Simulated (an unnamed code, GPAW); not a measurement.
# YFeS3 (model structure): what the settings do to the optical spectrum

Settings are changed, step by step, from a base run on YFeS3 (model structure). The structure is a model built here, which may or may not match a known phase. It was built so: All La replaced by Y and O replaced by S in the Pm-3m structure of LaFeO3. The cell is first relaxed with the unnamed code.

Calculated with GPAW 26.7.0; DFT, RPBE, plane-wave PAW (GPAW data sets), scalar-relativistic, RPA, optical limit.

### 1. Set-up

The structure is cubic, space group Pm-3m (No. 221). The conventional cell has a = 4.542 Å, b = 4.542 Å, c = 4.542 Å, α = 90.00°, β = 90.00°, γ = 90.00°. Nearest to Y lie 12 S at 3.21 Å. Nearest to Fe lie 6 S at 2.27 Å. Nearest to S lie 2 Fe at 2.27 Å and 4 Y at 3.21 Å. All La replaced by Y and O replaced by S in the Pm-3m structure of LaFeO3. Farther neighbours and most contacts between anions are not listed.

### 2. Relaxation

Spectra hang on bond lengths, so the cell is first brought to its minimum.

This step: DFT, RPBE, plane-wave PAW, default files, scalar-relativistic, relaxation (unnamed code).

Input file input.yaml:

```yaml
crystal:
  lattice:
    - [4.54195531, 0.0, 0.0]
    - [0.0, 4.54195531, 0.0]
    - [0.0, 0.0, 4.54195531]
  atoms:
    - { symbol: "Y", position: [0.0, 0.0, 0.0] }
    - { symbol: Fe, position: [0.5, 0.5, 0.5], spin: 3.0 }
    - { symbol: S, position: [0.5, 0.0, 0.5] }
    - { symbol: S, position: [0.0, 0.5, 0.5] }
    - { symbol: S, position: [0.5, 0.5, 0.0] }
magnetization:
  spin_polarized: true
kpoints:
  mp_grid: { grid: [5, 5, 5] }
scf:
  occupations: { method: fermi_dirac, width: 0.05 }
hamiltonian:
  xc: rpbe
output:
  forces: true
  stress: true
relax:
  f_tol: 0.02
  max_steps: 50
  cell: {}
```

On the command line:

```bash
$ dft run input.yaml --threads 1 --pin off --max-ram 4096MiB --backend cpu --events-out ev --progress --plain --runs-dir out
```

Numbers of over 12 decimals in the logs are rounded to 6 here.

What it wrote:

```text
Engine: dft, aarch64-unknown-linux-gnu
Pseudopotentials: kind: paw
Pseudopotential: Y, paw, valence charge 11, recommended cutoff 420 eV (normal), Y.paw
Pseudopotential: Fe, paw, valence charge 16, recommended cutoff 420 eV (normal), Fe.paw
Pseudopotential: S, paw, valence charge 6, recommended cutoff 420 eV (normal), S.paw
Functional definition: RPBE
[...]
cell:  # Å, volume = 94.7133 Å³
    - [4.558307, 0, 0]
    - [0, 4.558307, 0]
    - [0, 0, 4.558307]
  atoms:
    - { symbol: Y, position: [0, 0, 0] }
    - { symbol: Fe, position: [0.5, 0.5, 0.5] }
    - { symbol: S, position: [0.5, 0, 0.5] }
    - { symbol: S, position: [0, 0.5, 0.5] }
    - { symbol: S, position: [0.5, 0.5, 0] }
[key lines of the parts left out:]
SCF converged after 10 iterations
Magnetization: 2.2717 μB (23.6359 up, 21.3641 down)
Free energy (F): -11060.936955 eV
Fermi energy:    10.312870 eV
P = ⅓ Tr σ = 0.0138 GPa (0.138 kbar)
```

It took 17 s on 1 thread of Arm Neoverse V2, shared host; peak memory 0.39 GiB.

Step by step:

```
step  energy less that of the first step (eV)  largest force component (eV/Å)  pressure (GPa)  volume (Å³)
   1                                   0.0000                          0.0000            0.89        93.70
   2                                  -0.0025                          0.0000            0.25        94.43
   3                                  -0.0027                          0.0000            0.01        94.71
  4*                                  -0.0028                          0.0000            0.01        94.71
```

Relaxation steps marked * repeat the geometry before them on a plane-wave basis chosen anew for their cell, so energy and pressure can jump there.

Forces are held to the 48 operations that the run works with; a distortion that breaks them can't arise in this run.

```
conventional cell, symmetrised  before  after  change
                         a (Å)   4.542  4.558  +0.4 %
                         b (Å)   4.542  4.558  +0.4 %
                         c (Å)   4.542  4.558  +0.4 %
              volume (Å³/atom)   18.74  18.94  +1.1 %
```

The relaxed structure:

```xyz
5
Lattice="4.5583 0.0000 0.0000 0.0000 4.5583 0.0000 0.0000 0.0000 4.5583" Properties=species:S:1:pos:R:3 pbc="T T T"
Y     0.0000    0.0000    0.0000
Fe    2.2792    2.2792    2.2792
S     2.2792    0.0000    2.2792
S     0.0000    2.2792    2.2792
S     2.2792    2.2792    0.0000
```

The relaxation ends with a pressure of 0.01 GPa.

### 3. Ground state

First the ground state: is it a metal or has it a gap?

This step: DFT, RPBE, plane-wave PAW (GPAW data sets), scalar-relativistic, ground state (GPAW 26.7.0).

Input file gs.py:

```python
from ase import Atoms
from ase.dft.bandgap import bandgap
from gpaw import GPAW, PW, FermiDirac

atoms = Atoms(['Y', 'Fe', 'S', 'S', 'S'],
              cell=[[4.55830719, 0.00000000, 0.00000000],
                    [0.00000000, 4.55830719, 0.00000000],
                    [0.00000000, 0.00000000, 4.55830719]],
              scaled_positions=[[0.00000000, 0.00000000, 0.00000000],
                                [0.50000000, 0.50000000, 0.50000000],
                                [0.50000000, 0.00000000, 0.50000000],
                                [0.00000000, 0.50000000, 0.50000000],
                                [0.50000000, 0.50000000, 1.00000000]],
              pbc=[True, True, True])
atoms.set_initial_magnetic_moments([0.0, 3.0, 0.0, 0.0, 0.0])
atoms.calc = GPAW(mode=PW(450), xc='RPBE', kpts={'size': (5, 5, 5), 'gamma': True},
                  occupations=FermiDirac(0.05), maxiter=150, txt='gs.txt')
print('energy (eV)', atoms.get_potential_energy())
print('Fermi level (eV)', atoms.calc.get_fermi_level())
print('valence electrons', atoms.calc.get_number_of_electrons())
print('gap (eV)', bandgap(atoms.calc, output=None)[0])
print('direct gap (eV)', bandgap(atoms.calc, direct=True, output=None)[0])
print('moments', atoms.get_magnetic_moments().round(3).tolist())
atoms.calc.write('gs.gpw')
```

On the command line:

```bash
$ OMP_NUM_THREADS=1 python gs.py
```

What it wrote:

```text
__  _  _
 | _ |_)|_||  |
 |__||  | ||/\| - 26.7.0

Versions:
  Python: 3.12.14
  ASE:    3.29.0
  Numpy:  2.5.5
  Scipy:  1.18.1
  Libxc:  7.0.0

Input parameters:
  mode=PW(ecut=450.000000),
  kpts=MonkhorstPack(size=(5, 5, 5), gamma=True),
  maxiter=150,
  occupations=Occupations(name='fermi-dirac', width=0.05, fixmagmom=False),
  xc=XC(name='RPBE')

Diagonalizing LCAO Hamiltonian
Converting LCAO to pw mode
[...]
|         14 |         5.780 |     1.000 |         6.638 |     1.000 |
[...]
|         26 |         9.255 |     0.000 |         9.456 |     0.000 |
|         27 |        12.934 |     0.000 |        13.355 |     0.000 |

No gap
No difference between direct/indirect transitions

--- standard output ---
energy (eV) -27.820364
Fermi level (eV) 7.869960
valence electrons 37.0
gap (eV) 0.0
direct gap (eV) 0.0
moments [0.012, 2.096, 0.009, 0.009, 0.009]
[key lines of the parts left out:]
Converged in 15 steps
Free energy:     -27.836731
dipole moment: (-31.711535, -31.711535, -31.711535)  # |e|*Ang
```

This step gave:

- energy: -27.82 eV
- Fermi energy: 7.870 eV
- electrons: 37
- site moments: 0.012, 2.096, 0.009, 0.009, 0.009 μB

There are states at the Fermi level within the smearing, so the occupations stay smeared and the carriers get a Drude term.

### 4. Bands for the response

The response needs many more empty bands than the density does.

This step: DFT, RPBE, plane-wave PAW (GPAW data sets), scalar-relativistic, bands at fixed density (GPAW 26.7.0).

Input file nscf.py:

```python
from ase.dft.bandgap import bandgap
from gpaw import GPAW, FermiDirac

calc = GPAW('gs.gpw').fixed_density(kpts={'size': (8, 8, 8), 'gamma': True}, nbands=57, convergence={'bands': 51},
                                    occupations=FermiDirac(0.05), txt='nscf.txt')
print('gap (eV)', bandgap(calc, output=None)[0])
print('direct gap (eV)', bandgap(calc, direct=True, output=None)[0])
print('top band over the Fermi level (eV)', min(calc.get_eigenvalues(kpt=k)[50] for k in range(len(calc.get_ibz_k_points()))) - calc.get_fermi_level())
calc.write('full.gpw', mode='all')
```

On the command line:

```bash
$ OMP_NUM_THREADS=1 python nscf.py
```

What it wrote:

```text
Diagonalizing LCAO Hamiltonian
Converting LCAO to pw mode
convergence criteria:
- Maximum integral of absolute [eigenst]ate change: 4e-08 eV^2 / valence electron
maximum number of iterations: 150

SCF iterations
|iter     |      energy | eigst |  dens |  magmom |
|iter:   1||             | +3.06 |       |  +2.2789|
|iter:   2||             | +1.93 |       |  +2.2789|
|iter:   3||             | +0.97 |       |  +2.2789|
[...]
|iter:  14||             | -6.86 |       |  +2.2789|
|iter:  15||             | -7.25 |       |  +2.2789|
|iter:  16||             | -7.58c|       |  +2.2789|
SCF steps: 16
  __  _  _
 | _ |_)|_||  |
 |__||  | ||/\| - 26.7.0

Versions:
  Python: 3.12.14
  ASE:    3.29.0
  Numpy:  2.5.5
  Scipy:  1.18.1
  Libxc:  7.0.0

Input parameters:
  mode=PW(ecut=450.000000),
  convergence={'bands': 51},
  gpts=array([24, 24, 24]),
  kpts=MonkhorstPack(size=(8, 8, 8), gamma=True),
  maxiter=150,
  nbands=57,
  occupations=Occupations(name='fermi-dirac', width=0.05, fixmagmom=False),
  parallel={},
  xc=XC(name='RPBE')

--- standard output ---
gap (eV) 0.0
direct gap (eV) 0.0
top band over the Fermi level (eV) 18.043484
```

### 5. Dielectric function, RPA

Local fields let the induced charge screen the field inside the cell, which as a rule lowers ε, most along directions where the density is uneven.

This step: DFT, RPBE, plane-wave PAW (GPAW data sets), scalar-relativistic, RPA, optical limit (GPAW 26.7.0).

Input file df.py:

```python
from gpaw.response.df import DielectricFunction

df = DielectricFunction('full.gpw', frequencies={'type': 'nonlinear', 'domega0': 0.03, 'omega2': 8},
                        ecut=50,
                        eta=0.2,
                        nbands=51,
                        rate=0.05,
                        txt='df.txt')
for direction in ['x']:
    df.get_dielectric_function(xc='RPA', direction=direction, filename=f'df_{direction}.csv')
```

On the command line:

```bash
$ OMP_NUM_THREADS=1 python df.py
```

What it wrote:

```text
Using integrator: PointIntegrator
NonLinearFrequencyDescriptor(from 0.000 to 65.392 eV, 498 points)
Nonperiodic BCs:  [False False False]
Using integrator: PointIntegrator
NonLinearFrequencyDescriptor(from 0.000 to 65.392 eV, 498 points)
Nonperiodic BCs:  [False False False]
Using integrator: PointIntegrator

Calculating chi0 body with:
    Ground state adapter containing:
    Number of spins: 2
    Number of kpoints: 512
    Number of irreducible kpoints: 35
    Number of completely occupied states: 13
    Number of partially occupied states: 21

[...]
Integral kind: spectral function wings

Calculating drude chi0 with:
    Number of frequency points:498
    Plasma frequency decay rate: 0.05 eV

    Ground state adapter containing:
    Number of spins: 2
    Number of kpoints: 512
    Number of irreducible kpoints: 35
    Number of completely occupied states: 13
    Number of partially occupied states: 21

Symmetries of q_c:
    Direct symmetries (Uq -> q): 48
    Indirect symmetries (TUq -> q): 0
In total 48 allowed symmetries.

35 groups of equivalent kpoints. 93.1640625% reduction.

Integral kind: intraband
Plasma frequency:
[[3.1+0.j 0. +0.j 0. +0.j]
 [0. +0.j 3.1+0.j 0. +0.j]
 [0. +0.j 0. +0.j 3.1+0.j]]
```

Sum at mesh points, not converged in k. The Im ε, E ∥ x by photon energy; read off at these points:

photon energy (eV), Im ε, E ∥ x and a bar:
```
      1.0       12.3 ##############################
      2.0        7.4 #################
      3.0       10.9 ##########################
      4.0        6.4 ###############
      5.0        4.6 ##########
      6.0        3.2 ######
      6.9        4.3 #########
      7.0        4.2 #########
      8.0        3.3 ######
      9.0        3.9 ########
     10.0        3.5 #######
     11.0        2.8 #####
     12.0        1.8 ##
     13.0        1.3 #
     14.0        1.1 
     15.0        1.0 
     16.0        1.0 
     17.0        0.9
```

The most distinct maxima of the Im ε, E ∥ x lie at 2.90 and 6.87 eV, the highest at 2.90 eV. 

### 6. Broadening, 0.02 eV

Only the lines' width or shape changes, not the transitions.

Edit df.py of step 5 so:

```diff
@@ -4,3 +4,3 @@
                         ecut=50,
-                        eta=0.2,
+                        eta=0.02,
                         nbands=51,
```

On the command line:

```bash
$ OMP_NUM_THREADS=1 python df.py
```

What it wrote:

```text
Using integrator: PointIntegrator
NonLinearFrequencyDescriptor(from 0.000 to 65.392 eV, 498 points)
Nonperiodic BCs:  [False False False]
Using integrator: PointIntegrator
NonLinearFrequencyDescriptor(from 0.000 to 65.392 eV, 498 points)
Nonperiodic BCs:  [False False False]
Using integrator: PointIntegrator

Calculating chi0 body with:
    Ground state adapter containing:
    Number of spins: 2
    Number of kpoints: 512
    Number of irreducible kpoints: 35
    Number of completely occupied states: 13
    Number of partially occupied states: 21

[...]
Integral kind: spectral function wings

Calculating drude chi0 with:
    Number of frequency points:498
    Plasma frequency decay rate: 0.05 eV

    Ground state adapter containing:
    Number of spins: 2
    Number of kpoints: 512
    Number of irreducible kpoints: 35
    Number of completely occupied states: 13
    Number of partially occupied states: 21

Symmetries of q_c:
    Direct symmetries (Uq -> q): 48
    Indirect symmetries (TUq -> q): 0
In total 48 allowed symmetries.

35 groups of equivalent kpoints. 93.1640625% reduction.

Integral kind: intraband
Plasma frequency:
[[3.1+0.j 0. +0.j 0. +0.j]
 [0. +0.j 3.1+0.j 0. +0.j]
 [0. +0.j 0. +0.j 3.1+0.j]]
```

The Im ε has structure finer than the step of the table below, so its rows give means over 1 eV, whole bins alone (the curve runs from 0.305 to 17.9 eV). Peaks (eV: height): base run 2.9: 11.1, 6.9: 4.26; broadening, 0.02 eV 0.5: 46.7, 0.9: 33.9, 1.1: 14.0, 2.8: 15.4.

The runs together. Table of Im ε by photon energy; means over each step:

```
photon energy (eV)  base run  broadening, 0.02 eV
                 1      13.0                 13.8
                 2      7.59                 7.68
                 3      10.2                 11.6
                 4      6.69                 6.62
                 5      4.52                 4.60
                 6      3.28                 2.92
                 7      4.10                 4.36
                 8      3.47                 3.34
                 9      3.86                 4.14
                10      3.44                 3.53
                11      2.69                 2.76
                12      1.78                 1.71
                13      1.31                 1.25
                14      1.12                 1.06
                15      1.05                 1.06
                16     0.958                0.939
                17     0.912                0.914
```

### 7. Another setting tried

In this try the input is made faulty on purpose, to show what that does.

Edit df.py of step 6 so:

```diff
@@ -4,3 +4,3 @@
                         ecut=50,
-                        eta=0.02,
+                        eta=0.005,
                         nbands=51,
```

On the command line:

```bash
$ OMP_NUM_THREADS=1 python df.py
```

What it wrote:

```text
Using integrator: PointIntegrator
NonLinearFrequencyDescriptor(from 0.000 to 65.392 eV, 498 points)
Nonperiodic BCs:  [False False False]
Using integrator: PointIntegrator
NonLinearFrequencyDescriptor(from 0.000 to 65.392 eV, 498 points)
Nonperiodic BCs:  [False False False]
Using integrator: PointIntegrator

Calculating chi0 body with:
    Ground state adapter containing:
    Number of spins: 2
    Number of kpoints: 512
    Number of irreducible kpoints: 35
    Number of completely occupied states: 13
    Number of partially occupied states: 21

    Linear response parametrization:
    q_c: [0.0, 0.0, 0.0]
    Number of frequency points: 498
    Planewave cutoff: 50.0
    Number of bands: 51
    Number of planewaves: 81
    Broadening (eta): 0.005

Integrating chi0 body.

Symmetries of q_c:
    Direct symmetries (Uq -> q): 48
    Indirect symmetries (TUq -> q): 0
In total 48 allowed symmetries.

35 groups of equivalent kpoints. 93.1640625% reduction.

Integral kind: spectral function

Calculating chi0 optical extensions with:
    Ground state adapter containing:
    Number of spins: 2
    Number of kpoints: 512
    Number of irreducible kpoints: 35
    Number of completely occupied states: 13
    Number of partially occupied states: 21

    Linear response parametrization:
    Number of frequency points: 498
    Planewave cutoff: 50.0
    Number of bands: 51
    Number of planewaves: 81
    Broadening (eta): 0.005
Integrating chi0 head and wings.

Symmetries of q_c:
    Direct symmetries (Uq -> q): 48
    Indirect symmetries (TUq -> q): 0
In total 48 allowed symmetries.

35 groups of equivalent kpoints. 93.1640625% reduction.

Integral kind: spectral function wings

Calculating drude chi0 with:
    Number of frequency points:498
    Plasma frequency decay rate: 0.05 eV

    Ground state adapter containing:
    Number of spins: 2
    Number of kpoints: 512
    Number of irreducible kpoints: 35
    Number of completely occupied states: 13
    Number of partially occupied states: 21

Symmetries of q_c:
    Direct symmetries (Uq -> q): 48
    Indirect symmetries (TUq -> q): 0
In total 48 allowed symmetries.

35 groups of equivalent kpoints. 93.1640625% reduction.

Integral kind: intraband
Plasma frequency:
[[3.1+0.j 0. +0.j 0. +0.j]
 [0. +0.j 3.1+0.j 0. +0.j]
 [0. +0.j 0. +0.j 3.1+0.j]]
```

The run finished. A setting was moved off its sound value on purpose, so it serves as a test and not as the result.

The fault put into the input: a broadening far under the mesh's level spacing.

The cure is to go back to the base run's input.

The Im ε has structure finer than the step of the table below, so its rows give means over 0.5 eV, whole bins alone (the curve runs from 0.305 to 17.9 eV). Peaks (eV: height): sound run 2.90: 11.1, 6.87: 4.26; this run 0.52: 67.5, 0.81: 25.2, 0.91: 53.9, 1.11: 20.1, 2.74: 16.5.

The runs together. Im ε against photon energy; means over each step:

```
photon energy (eV)  sound run  this run
               1.0       12.2      14.1
               1.5       7.31      6.51
               2.0       7.38      7.05
               2.5       8.90      8.91
               3.0       10.8      13.2
               3.5       9.07      10.1
               4.0       6.48      6.15
               4.5       5.35      5.44
               5.0       4.58      4.60
               5.5       3.44      3.00
               6.0       3.21      2.81
               6.5       3.77      3.85
               7.0       4.18      4.50
               7.5       3.93      4.18
               8.0       3.37      3.12
               8.5       3.53      3.63
               9.0       3.88      4.05
               9.5       3.87      4.09
              10.0       3.45      3.69
              10.5       3.00      2.85
              11.0       2.77      3.07
              11.5       2.16      2.02
              12.0       1.79      1.78
              12.5       1.45      1.32
              13.0       1.30      1.23
              13.5       1.23      1.20
              14.0       1.11      1.04
              14.5       1.07      1.05
              15.0       1.05      1.03
              15.5       1.01     0.981
              16.0      0.963     0.969
              16.5      0.910     0.887
              17.0      0.911     0.906
              17.5      0.908     0.942
```

[end of part 1 of 2]

[Machine, clock and banner lines and Python warnings are left out of the logs.]

[Logs are printed without paths, hosts, clocks, repeated set-up lines and the standing remarks that a program may print on its own settings, such as how far it seeks lower states.]

[Hosts, paths, dates, database ids (printed as entryN), source tags and the programs' standing remarks are cut or masked in the printed files.]
